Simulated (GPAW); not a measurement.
# Near-edge structure at the B K edge of FeB (Cmcm), part 2 of 4

How does the B K edge of FeB (Cmcm) move when the bonds are compressed or stretched?

GPAW 26.7.0; X-ray absorption from dipole matrix elements to empty bands, plane-wave PAW LDA.

So far. Step 2 (The field without a hole): The mesh shows no gap, so the system is treated as a metal and the core electron is put at the Fermi level (neutral cell).

### 4. Spectrum with XCH, B atom 3

The holes are 5.0 Å apart. In GPAW the data set carries the hole's charge, so charge=0 means a charged cell and charge=-1 a neutral one. The excited electron is kept in the cell, where it fills the lowest empty states and screens the hole. After the field has converged, empty bands are computed with the density fixed and the dipole matrix elements are summed.

The absorber has 2 B at 1.78 Å, 4 Fe at 2.15 Å, 2 Fe at 2.17 Å and 1 Fe at 2.18 Å (9-fold, site symmetry m2m).

xas.py reads:

```python
import numpy as np
from ase import Atoms
from ase.parallel import parprint, paropen
from gpaw import GPAW, PW, FermiDirac, Mixer, MixerDif, setup_paths
from gpaw.test import gen
setup_paths.insert(0, '.')
gen('B', name='fch1s', xcname='LDA', corehole=(1, 0, 1), write_xml=True)
from gpaw.mpi import world
world.barrier()

atoms = Atoms('Fe8B8',
    cell=[[1.45245122, -3.79189529, 2.92077102],
     [1.45245122, 3.79189529, 2.92077102],
     [-5.80980488, 0, 0]],
    scaled_positions=[[0.77076986, 0.47923014, 0.8125],
     [0.27076986, 0.97923014, 0.0625],
     [0.77076986, 0.47923014, 0.3125],
     [0.27076986, 0.97923014, 0.5625],
     [0.72923014, 0.02076986, 0.9375],
     [0.22923014, 0.52076986, 0.1875],
     [0.72923014, 0.02076986, 0.4375],
     [0.22923014, 0.52076986, 0.6875],
     [0.05839026, 0.19160974, 0.8125],
     [0.55839026, 0.69160974, 0.0625],
     [0.05839026, 0.19160974, 0.3125],
     [0.55839026, 0.69160974, 0.5625],
     [0.44160974, 0.30839026, 0.9375],
     [0.94160974, 0.80839026, 0.1875],
     [0.44160974, 0.30839026, 0.4375],
     [0.94160974, 0.80839026, 0.6875]],
    magmoms=[4.0, 4.0, 4.0, 4.0, 4.0, 4.0, 4.0, 4.0, 0.0, 0.0, 0.0, 0.0, 0.0, 0.0, 0.0, 0.0],
    pbc=True)
atoms.calc = calc = GPAW(legacy_gpaw=True, mode=PW(430, force_complex_dtype=True), xc='LDA', setups={8: 'fch1s'},
    kpts={'size': (4, 4, 4), 'gamma': True}, occupations=FermiDirac(0.1),
    charge=-1, mixer=MixerDif(0.05, 8, 50), maxiter=150,
    convergence={'density': 0.0001, 'eigenstates': 1e-6}, txt='scf.txt')
energy = atoms.get_potential_energy() + calc.get_reference_energy()
ef = calc.get_fermi_level()
out = dict(energy=energy, fermi=ef, forces=atoms.get_forces().tolist(), magmoms=atoms.get_magnetic_moments().tolist())
parprint(f'all-electron energy {energy:.4f} eV, Fermi level {ef:.4f} eV')
ev = np.array([[calc.get_eigenvalues(k, s) for k in range(len(calc.get_ibz_k_points()))] for s in range(calc.get_number_of_spins())])
out['homo'], out['lumo'], out['counts'] = ev[ev < ef].max(), ev[ev > ef].min(), sorted(set((ev < ef).sum((0, 2)).tolist()))
out['filled'] = (ev[:, 0] < ef).sum(1).tolist()

from ase.units import Ha
from gpaw.xas import dipole_matrix_elements
nb = int(calc.get_number_of_electrons() / 2) + 120
top, nb = nb, nb + 8 + nb // 12
nscf = calc.fixed_density(kpts={'size': (5, 5, 4), 'gamma': True}, nbands=nb,
    convergence={'bands': top, 'eigenstates': 5e-3}, maxiter=60, txt='nscf.txt')
cell = atoms.cell.array
ops = [cell.T @ U.T @ np.linalg.inv(cell.T) for U in nscf.wfs.kd.symmetry.op_scc]
E = np.arange(-6, 34, 0.1)
fwhm = np.interp(E, [4, 25], [0.9, 3.5])
Y, X, zero, highest = 0, 0, 1e9, 1e9
for spin in range(nscf.get_number_of_spins()):
    wfs = nscf.wfs
    mine = wfs.bd.get_slice()  # this rank's bands
    A = dipole_matrix_elements(wfs.setups[8])
    eps = np.zeros((wfs.kd.nibzkpts, nb))
    d = np.zeros((3, A.shape[1], wfs.kd.nibzkpts, nb), complex)
    for kpt in wfs.kpt_u:
        if kpt.s == spin and 8 in kpt.P_ani:
            eps[kpt.k, mine] = kpt.eps_n * Ha
            d[:, :, kpt.k, mine] = (kpt.weight * wfs.nspins / 2) ** 0.5 * np.inner(A, kpt.P_ani[8])
    world.sum(eps)
    world.sum(d)
    T = np.einsum('amkn,bmkn->abkn', d, d.conj()).real
    T = sum(np.einsum('ai,ijkn,bj->abkn', R, T, R) for R in ops) / len(ops)
    empty = eps > ef
    zero, highest = min(zero, eps[empty].min()), min(highest, eps[:, top - 1].min())
    lines = [(eps, T, empty)] if spin == 0 else lines + [(eps, T, empty)]
for eps, T, empty in lines:
    f = np.einsum('aakn->akn', T).reshape(3, -1)
    x = eps.ravel() - zero
    w = np.interp(x, E, fwhm) / 2.35482
    g = np.exp(-0.5 * ((E[:, None] - x) / w) ** 2) / (w * (2 * np.pi) ** 0.5)
    Y = Y + (f * empty.ravel()) @ g.T
    X = X + (f * ~empty.ravel()) @ g.T
out.update(E=E.round(2).tolist(), xas=Y.tolist(), xes=X.tolist(), zero=zero, valid=highest - zero, nk=len(eps), nb=nb)
for i in range(0, len(E), 10):
    parprint(f'{E[i]:7.2f}', *(f'{v:10.3e}' for v in Y[:, i]))
import json
with paropen('out.json', 'w') as f:
    json.dump(out, f)
```

Command:

```console
> OMP_NUM_THREADS=1 mpirun -n 4 gpaw python xas.py
```

Numbers of over 12 decimals in the logs are rounded to 6 here.

The program printed:

```text
Input parameters:
  charge: -1
  convergence: {density: 0.0001,
                eigenstates: 1e-06}
  kpts: {gamma: True,
         size: (4, 4, 4)}
  maxiter: 150
  mixer: {backend: pulay,
          beta: 0.05,
          method: difference,
          nmaxold: 8,
          weight: 50}
  mode: {ecut: 430.0,
         force_complex_dtype: True,
         name: pw}
  occupations: {fixmagmom: False,
                name: fermi-dirac,
                width: 0.1}
  setups: {8: fch1s}

Initialize ...

[... PAW data sets ...]

Reference energy: -281559.575330  # eV

Spin-polarized calculation.
Initial magnetic moment: 32.000000

[... convergence settings ...]
Symmetries present (total): 1
  [... symmetry matrices ...]

64 k-points: 4 x 4 x 4 Monkhorst-Pack grid + [1/8,1/8,1/8]
36 k-points in the irreducible part of the Brillouin zone
       k-points in crystal coordinates                weights
   0:     0.00000000    0.00000000    0.00000000          1/64
   1:     0.00000000    0.00000000    0.25000000          2/64
   2:     0.00000000    0.00000000    0.50000000          1/64
   3:     0.00000000    0.25000000   -0.25000000          2/64
   4:     0.00000000    0.25000000    0.00000000          2/64
   5:     0.00000000    0.25000000    0.25000000          2/64
   6:     0.00000000    0.25000000    0.50000000          2/64
   7:     0.00000000    0.50000000    0.00000000          1/64
   8:     0.00000000    0.50000000    0.25000000          2/64
   9:     0.00000000    0.50000000    0.50000000          1/64
          ...
  35:     0.50000000    0.50000000    0.50000000          1/64

Wave functions: Plane wave expansion
  Cutoff energy: 430.000 eV
  Number of coefficients (min, max): 2584, 2619
  Pulay-stress correction: 0.000000 eV/Ang^3 (de/decut=0.000000)
  Using FFTW library
  Wavefunction extrapolation:
    Improved wavefunction reuse through dual PAW basis

Occupation numbers: Fermi-Dirac:
  width: 0.1000  # eV

Eigensolver
   Davidson(niter=2)

Densities:
  Coarse grid: 24*24*28 grid
  Fine grid: 48*48*56 grid
  Total Charge: 0.000000

Density mixing:
  Method: difference
  Backend: pulay
  Linear mixing parameter: 0.05
  old densities: 8
  Width of damping distribution: 1.1
  Damping of long wavelength oscillations: 50

[... Hamiltonian set-up ...]
Number of atoms: 16
Number of atomic orbitals: 104
Number of bands in calculation: 77
Number of valence electrons: 89
Bands to converge: occupied

... initialized

Initializing position-dependent things.

Density initialized from atomic densities
Creating initial wave functions:
  77 bands from LCAO basis set

                  Fe     Fe
                B      B
                B      B
            Fee    Fee
         B      B
         B      B
       Fe     Fe

Atomic positions and initial magnetic moments

Positions:
   0 Fe    -2.904902   -1.105488    3.650964    ( 0.0000,  0.0000,  4.0000)
   1 Fe     1.452451    2.686407    3.650964    ( 0.0000,  0.0000,  4.0000)
   2 Fe     0.000000   -1.105488    3.650964    ( 0.0000,  0.0000,  4.0000)
   3 Fe    -1.452451    2.686407    3.650964    ( 0.0000,  0.0000,  4.0000)
   4 Fe    -4.357354   -2.686407    2.190578    ( 0.0000,  0.0000,  4.0000)
   5 Fe     0.000000    1.105488    2.190578    ( 0.0000,  0.0000,  4.0000)
   6 Fe    -1.452451   -2.686407    2.190578    ( 0.0000,  0.0000,  4.0000)
[...]
13 B      1.452451   -0.505154    5.111349    ( 0.0000,  0.0000,  0.0000)
  14 B     -1.452451   -0.505154    2.190578    ( 0.0000,  0.0000,  0.0000)
  15 B     -1.452451   -0.505154    5.111349    ( 0.0000,  0.0000,  0.0000)

Unit cell:
           periodic     x           y           z      points  spacing
  1. axis:    yes    1.452451   -3.791895    2.920771    24     0.1928
  2. axis:    yes    1.452451    3.791895    2.920771    24     0.1928
[...]
iter:  16  -166.810826c  -4.08  -3.10    +10.3799
[...]
iter:  21  -166.810445c  -5.64  -3.59    +10.3727
iter:  22  -166.810453c  -5.36  -3.77    +10.3727
iter:  23  -166.810447c  -5.96  -3.98    +10.3722
iter:  24  -166.810450c  -6.06c -4.12c   +10.3719

Converged after 24 iterations.

Dipole moment: (-0.260627, 0.772902, -0.534953) |e|*Ang

Total magnetic moment: (0.000000, 0.000000, 10.371893)
Local magnetic moments:
   0 Fe ( 0.000000,  0.000000,  1.279503)
   1 Fe ( 0.000000,  0.000000,  1.373061)
   2 Fe ( 0.000000,  0.000000,  1.327290)
   3 Fe ( 0.000000,  0.000000,  1.373064)
   4 Fe ( 0.000000,  0.000000,  1.350576)
   5 Fe ( 0.000000,  0.000000,  1.358425)
   6 Fe ( 0.000000,  0.000000,  1.358428)
   7 Fe ( 0.000000,  0.000000,  1.350578)
   8 B  ( 0.000000,  0.000000, -0.153612)
   9 B  ( 0.000000,  0.000000, -0.018098)
  10 B  ( 0.000000,  0.000000, -0.018942)
  11 B  ( 0.000000,  0.000000, -0.018098)
  12 B  ( 0.000000,  0.000000, -0.010591)
  13 B  ( 0.000000,  0.000000, -0.017235)
  14 B  ( 0.000000,  0.000000, -0.017235)
  15 B  ( 0.000000,  0.000000, -0.010591)

Energy contributions relative to reference atoms: (reference = -281559.575330)

Kinetic:        +97.550819
Potential:      -84.936549
External:        +0.000000
XC:            -180.540117
Entropy (-ST):   -0.442220
Local:           +1.336507
SIC:             +0.000000
--------------------------
Free energy:   -167.031560
Extrapolated:  -166.810450

Spin contamination: 1.933524 electrons
Showing only first 2 kpts
                      Up                     Down
 Kpt  Band  Eigenvalues  Occupancy  Eigenvalues  Occupancy
  0    42     10.67974    0.99999     11.92331    0.28753
  0    43     10.71323    0.99999     12.08208    0.07620
  0    44     10.72540    0.99998     12.16677    0.03416
  0    45     10.81741    0.99996     12.20807    0.02287

  1    42     10.67598    0.99999     12.02021    0.13280
  1    43     10.70261    0.99999     12.13170    0.04782
  1    44     10.87242    0.99993     12.21127    0.02216
  1    45     10.97910    0.99980     12.25728    0.01410

Fermi level: 11.83257

No gap
No difference between direct/indirect transitions

Forces in eV/Ang:
  0 Fe    0.00000    0.24425   -0.00000
  1 Fe   -0.00892    0.73529    0.08593
  2 Fe    0.00001    0.67957   -0.00000
  3 Fe    0.00893    0.73529   -0.08593
  4 Fe    0.03093   -0.61790    0.13556
  5 Fe    0.02485   -0.63263   -0.11811
  6 Fe   -0.02486   -0.63263    0.11811
[...]
13 B    -0.00535   -0.31631   -0.01484
 14 B     0.00536   -0.31631    0.01483
 15 B     0.00635    0.04214    0.50184
Scalar-relativistic atomic LDA calculation for B (Boron, Z=5)
Core hole in 1s state (1s occupation: 1.0)
300 radial gridpoints.
|------------------------------------------------|
|------------------------------------------------|
[... the atom generator's iteration count ...]

Energy contributions:
-------------------------
Kinetic:      +16.693400
XC:            -2.260601
Potential:    -31.255183
-------------------------
Total:        -16.822384

state      eigenvalue         ekin         rmax
-----------------------------------------------
1s^1.0 :    -8.526766    11.791826        0.204
2s^2.0 :    -0.864526     1.675176        1.279
2p^1.0 :    -0.653666     1.551222        1.105
-----------------------------------------------
(units: Bohr and Hartree)

Generating PAW setup
Kinetic energy of the core from tauc = 11.795725
Cutoffs:
rc(s)=1.200
rc(p)=1.200
rc(d)=1.200
rc(vbar)=1.080
rc(comp)=1.200
rc(nct)=1.200

Kinetic energy of the core states: 11.791826
Charge: 1.0
Core electrons: 1.0
Valence electrons: 3.0
Pseudo-core charge: 0.037612
Shape function alpha=6.944
Pseudo-electron charge 3.041132
state    eigenvalue         norm
--------------------------------
2s(2) :    -0.864526     1.030522
*s    :     0.135474
2p(1) :    -0.653666     0.942475
*p    :     0.346334
*d    :     0.000000
--------------------------------

Diagonalizing with gridspacing h=0.050

state   all-electron     PAW
-------------------------------
2s:      -0.864526    -0.865247
2p:      -0.653666    -0.654690
*d:                   -0.075592
*f:                   -0.015154
-------------------------------
all-electron energy -281726.3858 eV, Fermi level 11.8326 eV
  -6.00  5.326e-59  4.934e-59  4.247e-59
  -5.00  1.430e-42  1.370e-42  1.183e-42
  -4.00  4.246e-29  4.215e-29  3.712e-29
  -3.00  1.427e-18  1.470e-18  1.347e-18
  -2.00  5.696e-11  6.082e-11  5.965e-11
  -1.00  3.066e-06  3.300e-06  3.659e-06
  -0.00  3.468e-04  3.505e-04  5.136e-04
[...]
31.00  6.017e-04  5.988e-04  5.634e-04
  32.00  5.454e-04  5.387e-04  5.179e-04
  33.00  5.069e-04  4.915e-04  4.458e-04
```

The job ended after 7.3 min (4 MPI ranks of Arm Neoverse V1, shared host; peak memory 0.77 GiB).

The B K spectrum, B atom 3, excited-electron core hole (neutral cell) (energy from the lowest empty level; intensity scaled to a mean of 1 over the first 20 eV; polarised curves are means over the symmetry-equivalent atoms):

| E (eV) | isotropic | ε ∥ x | ε ∥ y | ε ∥ z |
| --- | --- | --- | --- | --- |
| -2.0 | 0.00 | 0.00 | 0.00 | 0.00 |
| -1.5 | 0.00 | 0.00 | 0.00 | 0.00 |
| -1.0 | 0.00 | 0.00 | 0.00 | 0.00 |
| -0.5 | 0.07 | 0.06 | 0.07 | 0.08 |
| 0.0 | 0.38 | 0.33 | 0.33 | 0.48 |
| 0.5 | 0.79 | 0.62 | 0.68 | 1.06 |
| 1.0 | 1.04 | 0.81 | 1.02 | 1.28 |
| 1.5 | 1.17 | 1.06 | 1.23 | 1.21 |
| 2.0 | 1.35 | 1.42 | 1.53 | 1.10 |
| 2.5 | 1.43 | 1.69 | 1.86 | 0.75 |
| 3.0 | 1.41 | 1.96 | 1.85 | 0.42 |
| 3.5 | 1.27 | 2.31 | 1.29 | 0.22 |
| 4.0 | 1.17 | 2.62 | 0.75 | 0.15 |
| 4.5 | 0.94 | 2.26 | 0.46 | 0.11 |
| 5.0 | 0.79 | 1.90 | 0.35 | 0.12 |
| 5.5 | 0.77 | 1.65 | 0.36 | 0.31 |
| 6.0 | 0.86 | 1.10 | 0.55 | 0.93 |
| 6.5 | 1.19 | 0.56 | 1.04 | 1.98 |
| 7.0 | 1.51 | 0.24 | 1.65 | 2.63 |
| 7.5 | 1.43 | 0.12 | 1.86 | 2.30 |
| 8.0 | 1.17 | 0.12 | 1.67 | 1.73 |
| 8.5 | 1.11 | 0.17 | 1.55 | 1.62 |
| 9.0 | 1.18 | 0.26 | 1.62 | 1.66 |
| 9.5 | 1.21 | 0.41 | 1.71 | 1.52 |
| 10.0 | 1.22 | 0.63 | 1.68 | 1.35 |
| 10.5 | 1.25 | 0.88 | 1.51 | 1.36 |
| 11.0 | 1.24 | 1.04 | 1.23 | 1.45 |
| 11.5 | 1.15 | 1.07 | 0.94 | 1.43 |
| 12.0 | 1.02 | 1.02 | 0.74 | 1.30 |
| 12.5 | 0.95 | 1.00 | 0.67 | 1.18 |
| 13.0 | 0.93 | 0.99 | 0.68 | 1.13 |
| 13.5 | 0.92 | 0.96 | 0.71 | 1.10 |
| 14.0 | 0.88 | 0.88 | 0.73 | 1.03 |
| 14.5 | 0.82 | 0.81 | 0.73 | 0.91 |
| 15.0 | 0.77 | 0.80 | 0.73 | 0.78 |
| 15.5 | 0.76 | 0.84 | 0.75 | 0.68 |
| 16.0 | 0.78 | 0.92 | 0.77 | 0.65 |
| 16.5 | 0.80 | 0.96 | 0.77 | 0.66 |
| 17.0 | 0.79 | 0.95 | 0.74 | 0.68 |
| 17.5 | 0.76 | 0.90 | 0.68 | 0.68 |
| 18.0 | 0.70 | 0.84 | 0.61 | 0.66 |
| 18.5 | 0.65 | 0.80 | 0.53 | 0.63 |
| 19.0 | 0.62 | 0.76 | 0.48 | 0.61 |
| 19.5 | 0.59 | 0.71 | 0.45 | 0.60 |
| 20.0 | 0.56 | 0.65 | 0.43 | 0.60 |
| 20.5 | 0.52 | 0.55 | 0.43 | 0.59 |
| 21.0 | 0.47 | 0.45 | 0.42 | 0.55 |
| 21.5 | 0.42 | 0.35 | 0.41 | 0.50 |
| 22.0 | 0.37 | 0.28 | 0.40 | 0.43 |
| 22.5 | 0.34 | 0.24 | 0.40 | 0.37 |
| 23.0 | 0.32 | 0.24 | 0.40 | 0.33 |
| 23.5 | 0.32 | 0.26 | 0.40 | 0.30 |
| 24.0 | 0.33 | 0.30 | 0.41 | 0.28 |
| 24.5 | 0.35 | 0.35 | 0.43 | 0.28 |
| 25.0 | 0.37 | 0.39 | 0.44 | 0.28 |
| 25.5 | 0.39 | 0.42 | 0.46 | 0.29 |
| 26.0 | 0.41 | 0.44 | 0.48 | 0.31 |
| 26.5 | 0.43 | 0.47 | 0.51 | 0.33 |
| 27.0 | 0.46 | 0.49 | 0.54 | 0.36 |
| 27.5 | 0.49 | 0.51 | 0.57 | 0.39 |
| 28.0 | 0.52 | 0.54 | 0.59 | 0.43 |
| 28.5 | 0.55 | 0.57 | 0.61 | 0.46 |
| 29.0 | 0.57 | 0.60 | 0.63 | 0.49 |
| 29.5 | 0.58 | 0.61 | 0.63 | 0.52 |
| 30.0 | 0.58 | 0.61 | 0.61 | 0.53 |
| 30.5 | 0.57 | 0.59 | 0.59 | 0.54 |
| 31.0 | 0.55 | 0.57 | 0.56 | 0.53 |
| 31.5 | 0.53 | 0.54 | 0.54 | 0.51 |

Main maxima below 24 eV (height): 2.7 eV (1.44), 7.1 eV (1.52), 10.7 eV (1.25) and 16.7 eV (0.80). A K edge sees empty p states on the absorber.

The total-energy difference is 185.49 eV. The functional leaves an error in such absolute values: in the free atom LDA prices this hole 2.2 eV below PBE (computed apart), and PBE is itself good to a few eV.

### 5. Supercell without a hole, the energy reference

The cell changes for the next run, so it gets a reference energy of its own.

The cell differs from the one that the last finished run ended in (a 5.002 → 4.847 Å, b 5.002 → 4.847 Å, c 5.810 → 5.630 Å).

scf.py reads:

```python
import numpy as np
from ase import Atoms
from ase.parallel import parprint, paropen
from gpaw import GPAW, PW, FermiDirac, Mixer, MixerDif, setup_paths
from gpaw.test import gen
setup_paths.insert(0, '.')
gen('B', name='nch1s', xcname='LDA', corehole=(1, 0, 0), write_xml=True)
from gpaw.mpi import world
world.barrier()

atoms = Atoms('Fe8B8',
    cell=[[1.40750092, -3.67454413, 2.83037931],
     [1.40750092, 3.67454413, 2.83037931],
     [-5.63000367, 0, 0]],
    scaled_positions=[[0.77076986, 0.47923014, 0.8125],
     [0.27076986, 0.97923014, 0.0625],
     [0.77076986, 0.47923014, 0.3125],
     [0.27076986, 0.97923014, 0.5625],
     [0.72923014, 0.02076986, 0.9375],
     [0.22923014, 0.52076986, 0.1875],
     [0.72923014, 0.02076986, 0.4375],
     [0.22923014, 0.52076986, 0.6875],
     [0.05839026, 0.19160974, 0.8125],
     [0.55839026, 0.69160974, 0.0625],
     [0.05839026, 0.19160974, 0.3125],
     [0.55839026, 0.69160974, 0.5625],
     [0.44160974, 0.30839026, 0.9375],
     [0.94160974, 0.80839026, 0.1875],
     [0.44160974, 0.30839026, 0.4375],
     [0.94160974, 0.80839026, 0.6875]],
    magmoms=[4.0, 4.0, 4.0, 4.0, 4.0, 4.0, 4.0, 4.0, 0.0, 0.0, 0.0, 0.0, 0.0, 0.0, 0.0, 0.0],
    pbc=True)
atoms.calc = calc = GPAW(legacy_gpaw=True, mode=PW(430, force_complex_dtype=True), xc='LDA', setups={8: 'nch1s'},
    kpts={'size': (4, 4, 4), 'gamma': True}, occupations=FermiDirac(0.1),
    charge=0, mixer=MixerDif(0.05, 8, 50), maxiter=150,
    convergence={'density': 0.0001, 'eigenstates': 1e-6}, txt='scf.txt')
energy = atoms.get_potential_energy() + calc.get_reference_energy()
ef = calc.get_fermi_level()
out = dict(energy=energy, fermi=ef, forces=atoms.get_forces().tolist(), magmoms=atoms.get_magnetic_moments().tolist())
parprint(f'all-electron energy {energy:.4f} eV, Fermi level {ef:.4f} eV')
ev = np.array([[calc.get_eigenvalues(k, s) for k in range(len(calc.get_ibz_k_points()))] for s in range(calc.get_number_of_spins())])
out['homo'], out['lumo'], out['counts'] = ev[ev < ef].max(), ev[ev > ef].min(), sorted(set((ev < ef).sum((0, 2)).tolist()))
out['filled'] = (ev[:, 0] < ef).sum(1).tolist()
import json
with paropen('out.json', 'w') as f:
    json.dump(out, f)
```

Command:

```console
> OMP_NUM_THREADS=1 mpirun -n 4 gpaw python scf.py
```

The program printed:

```text
Input parameters:
  convergence: {density: 0.0001,
                eigenstates: 1e-06}
  kpts: {gamma: True,
         size: (4, 4, 4)}
  maxiter: 150
  mixer: {backend: pulay,
          beta: 0.05,
          method: difference,
          nmaxold: 8,
          weight: 50}
  mode: {ecut: 430.0,
         force_complex_dtype: True,
         name: pw}
  occupations: {fixmagmom: False,
                name: fermi-dirac,
[...]
2s(2) :    -0.344821     1.005361
*s    :     0.655179
2p(1) :    -0.136481     0.982498
*p    :     0.863519
*d    :     0.000000
--------------------------------

Diagonalizing with gridspacing h=0.050

state   all-electron     PAW
-------------------------------
2s:      -0.344821    -0.345234
2p:      -0.136481    -0.136840
*d:                    0.041809
*f:                    0.072211
-------------------------------
all-electron energy -281912.0511 eV, Fermi level 13.1474 eV
[key lines of the parts left out:]
Converged after 20 iterations.
Dipole moment: (0.000000, 0.000000, -0.000000) |e|*Ang
Free energy:   -147.826943
Fermi level: 13.14737
```

Wall time 2.4 min (4 MPI ranks); peak memory 0.43 GiB.

Reference energy: -281912.051 eV with the cores included.

(Part 2 of 4 ends here.)

[Banner, clock and machine lines of the logs are left out without a mark of their own.]

[Logs are printed without paths, hosts, clocks, repeated set-up lines and the standing remarks that a program may print on its own settings, such as how far it seeks lower states.]

[Hosts, paths, dates, database ids (printed as entryN), source tags and the programs' standing remarks are cut or masked in the printed files.]

[Lists of maxima count a maximum above −3 eV only where it reaches 4 % of the highest in the window and stands out from its surroundings by 2 % of it (1.5 % where it reaches 55 %); shoulders and weaker maxima are passed over, and of the rest the first, up to two pre-edge ones and the few strongest are named.]
